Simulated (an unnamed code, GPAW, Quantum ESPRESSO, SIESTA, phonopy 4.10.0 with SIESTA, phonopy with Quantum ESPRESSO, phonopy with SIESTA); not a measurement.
# Ba (P4/mmm): bases and programs for finite displacements, part 2 of 2

How far do programs and bases agree on the phonons of Ba (P4/mmm)?

Quantum ESPRESSO 7.5; DFT LDA, scalar-relativistic, plane waves, JTH PAW pseudopotentials (first level; the others are named where they enter).

So far, highest frequency (cm⁻¹): step 5 (from forces to phonons, Quantum ESPRESSO LDA (own cell)) 74.8; step 7 (force constants by phonopy, SIESTA LDA SZP) 155.

This is not the structure that Ba takes at ambient pressure and room temperature (bcc); it is a model or a phase of other conditions.

### Step 8. Side by side: Quantum ESPRESSO LDA JTH PAW 40 (own cell) and SIESTA LDA SZP

Modes are matched by rank at each shared wavevector, so modes of unlike symmetry can be paired where their order differs.

Worked out from the results:

- root-mean-square difference: 56.4 cm⁻¹
- largest difference: 80.34 cm⁻¹
- root-mean-square difference on the path: 53.3 cm⁻¹
- largest difference on the path: 80.4 cm⁻¹

The 12 of 24 modes that differ most. Frequencies side by side:

| q (reciprocal lattice) | mode | Quantum ESPRESSO LDA JTH PAW 40 (own cell) (cm⁻¹) | SIESTA LDA SZP (cm⁻¹) |
| --- | --- | --- | --- |
| -0.5 0 0 | 3 | 74.76 | 154.5 |
| -0.5 -0.5 0 | 2 | 70.71 | 138.9 |
| -0.5 -0.5 0 | 3 | 70.71 | 138.9 |
| -0.5 0 0.25 | 3 | 73.41 | 148 |
| -0.5 -0.5 0.25 | 2 | 55.7 | 124.4 |
| -0.5 -0.5 0.25 | 3 | 55.7 | 124.4 |
| 0 0 -0.5 | 3 | 74.14 | 154.5 |
| -0.5 0 -0.5 | 2 | 70.51 | 138.9 |
| -0.5 0 -0.5 | 3 | 71.75 | 138.9 |
| -0.5 -0.5 -0.5 | 1 | 37.27 | 106.6 |
| -0.5 -0.5 -0.5 | 2 | 41.88 | 106.6 |
| -0.5 -0.5 -0.5 | 3 | 41.88 | 107.9 |

Lines: Quantum ESPRESSO LDA JTH PAW 40 (own cell). Phonon branches along the path, in cm⁻¹:

| point | branch 1 | branch 2 | branch 3 |
| --- | --- | --- | --- |
| Γ | 0 | 0 | 0 |
| halfway | -21 | -21 | 53 |
| X | -30 | -30 | 75 |
| halfway | -40 | 45 | 73 |
| M | -48 | 71 | 71 |
| halfway | -32 | 49 | 49 |
| Γ | 0 | 0 | 0 |
| halfway | -20 | -20 | 56 |
| Z | -29 | -29 | 74 |
| halfway | -39 | 46 | 72 |
| R | -47 | 70 | 72 |
| halfway | -15 | 56 | 59 |
| A | 37 | 42 | 42 |
| halfway | 31 | 31 | 65 |
| Z | -29 | -29 | 74 |
| X | -30 | -30 | 75 |
| halfway | -40 | 45 | 73 |
| R | -47 | 70 | 72 |
| M | -48 | 71 | 71 |
| halfway | 20 | 56 | 56 |
| A | 37 | 42 | 42 |

The same for SIESTA LDA SZP:

| point | branch 1 | branch 2 | branch 3 |
| --- | --- | --- | --- |
| Γ | 0 | 0 | 0 |
| X | -67 | -66 | 155 |
| M | -92 | 139 | 139 |
| Γ | 0 | 0 | 0 |
| Z | -67 | -67 | 154 |
| R | -95 | 139 | 139 |
| A | 107 | 107 | 108 |
| Z | -67 | -67 | 154 |
| X | -67 | -66 | 155 |
| R | -95 | 139 | 139 |
| M | -92 | 139 | 139 |
| A | 107 | 107 | 108 |

The first set of phonon branches as a text plot (rows in cm⁻¹):

```
    150 |
    139 |
    129 |
    118 |
    108 |
     98 |
     87 |
     77 |     *****              *****             ********
     66 |    *     ****         *     ****       **       ***
     56 |   *     *    *       *     *    **    *        *   **
     46 |  *     *      *     *            *****        *      **
     35 |                *          *       ******             **
     25 | *     *         *  *             *      *    *      *
     14 |*
      4 |                  **      *
     -6 |**                * *
    -17 |  *              *   **          *        *         *
    -27 |   ****        **      ***                 ***
    -38 |       **     *           ***   *             **   *
    -48 |         *****               ***                ***
    -58 |
    -69 |
    -79 |
    -90 |
         Γ    X     M       Γ     Z    R     A       X     M    A
```

Differences on the mesh leave out the acoustic modes at Γ and count each listed wavevector once.

The largest difference on the solved modes is 80.3 cm⁻¹, 107 % of the first level's highest frequency, between 74 and 154 cm⁻¹ as paired by rank.

### Step 9. Forces on displaced supercells, GPAW LDA szp(dzp)

Atomic orbitals (szp(dzp)) on a grid make a smaller and less complete basis than plane waves.

This step: DFT LDA, scalar-relativistic, numerical atomic orbitals (szp(dzp)), GPAW PAW setups (GPAW 26.7.0).

Input file forces.py:

```python
import os
import numpy as np
from ase.io import read, write
from gpaw import GPAW, FermiDirac
from glob import glob
from ase.parallel import parprint, world

def calculator(label):
    return GPAW(mode='lcao', basis='szp(dzp)', h=0.14, xc='LDA', kpts={'size': (5, 5, 3), 'gamma': True},
                occupations=FermiDirac(0.1), convergence={'density': 1e-7}, maxiter=200, txt=label + '.txt')

forces = []
for name in sorted(glob('POSCAR-*')):
    atoms = read(name, format='vasp')
    atoms.calc = calculator(name.replace('POSCAR', 'disp'))
    forces.append(atoms.get_forces())
    parprint(name, 'energy', round(atoms.get_potential_energy(), 6), 'eV  largest force', round(float(abs(forces[-1]).max()), 5), 'eV/A', flush=True)
if world.rank == 0:
    np.save('forces.npy', np.array(forces))
```

Input file POSCAR:

```
Ba
 1.0000000000000000
     3.7378716999999999    0.0000000000000000    0.0000000000000000
     0.0000000000000000    3.7378716999999999    0.0000000000000000
     0.0000000000000000    0.0000000000000000    3.7402084000000011
 Ba 
   1
Direct
  0.5000000000000000  0.5000000000000000  0.5000000000000000
```

Input file displace.py:

```python
import phonopy
from phonopy.interface.calculator import read_crystal_structure, write_supercells_with_displacements

cell, info = read_crystal_structure('POSCAR', interface_mode='vasp')
ph = phonopy.Phonopy(cell, supercell_matrix=[2, 2, 4], primitive_matrix='P')
ph.generate_displacements(distance=0.02)
write_supercells_with_displacements('vasp', ph.supercell, ph.supercells_with_displacements)
ph.save('phonopy_disp.yaml')
print(len(ph.supercells_with_displacements), 'displaced supercells of', len(ph.supercell), 'atoms')
```

On the command line:

```
> python displace.py
> mpirun -n 4 gpaw python forces.py
```

Log:

```text

```

The run was cut off at its time limit.

The time allotted to this level ran out, so this level gives no phonons.

### Step 10. All levels side by side

Results are set side by side.

No LO-TO term in any row. Ladder, by row:

| level | volume (Å³/atom) | highest (cm⁻¹) | mean of the real modes (cm⁻¹) | deepest imaginary point, path included (cm⁻¹; 0: none) | zero-point energy (eV/cell) | supercell |
| --- | --- | --- | --- | --- | --- | --- |
| Quantum ESPRESSO LDA JTH PAW 40 (own cell) | 52.26 | 74.8 | 47.7 | -48.1 | – | 2x2x4 |
| SIESTA LDA SZP | 52.26 | 154.9 | 99.7 | -94.8 | – | 2x2x4 |

The highest mode spans 74.8 to 154.9 cm⁻¹ over the rows.

### Step 11. Summary of results

```
space group after relaxation                                                     : P4/mmm
lowest mode on the q mesh (acoustic ones at the zone centre apart) (first level) : -48.1 cm⁻¹
highest frequency, Quantum ESPRESSO LDA JTH PAW 40 (own cell)                    : 74.8 cm⁻¹
highest frequency, SIESTA LDA SZP                                                : 154.9 cm⁻¹
```

In the first level's cell, SIESTA LDA SZP misses Quantum ESPRESSO LDA JTH PAW 40 by 75 % of its highest frequency (root mean square). With Quantum ESPRESSO LDA, Ba is unstable, with a mode at 48i cm⁻¹, and its spectrum reaches 75 cm⁻¹. Imaginary modes count as negative numbers here; near zero a small change of the force constants moves a frequency far, so these shares overstate differences in soft modes and another measure could rank the levels otherwise. The levels ran on unlike k meshes (4×4×3 and 5×5×3), which enters the differences in a metal. Where modes are paired by rank, a crossing of modes can hide larger changes than these shares show. No phonons were obtained from GPAW LDA szp(dzp). These are harmonic frequencies at zero temperature: anharmonic shifts and linewidths and thermal expansion are left out. Spin-orbit coupling is left out, which can matter for the heavy elements here. In a metal the frequencies hang on the k mesh and the smearing, most of all near Kohn anomalies. The unnamed code's run uses PAW files made for PBE under another functional. The q mesh stands for a supercell only 7.5 Å across, so branches between the solved wavevectors are rough. The structure comes from a database and need not be the phase that is stable at ambient conditions. The electrons are smeared by 0.1 eV in the forces, which acts like an electron temperature; in a metal or semimetal, modes can move by several per cent with it and with the k mesh.

[Host names and launcher messages were left out of these logs when they were recorded.]

[Logs are printed without paths, hosts, clocks, repeated set-up lines and the standing remarks that a program may print on its own settings, such as how far it seeks lower states.]

[Hosts, paths, dates, database ids (printed as entryN), source tags and the programs' standing remarks are cut or masked in the printed files.]
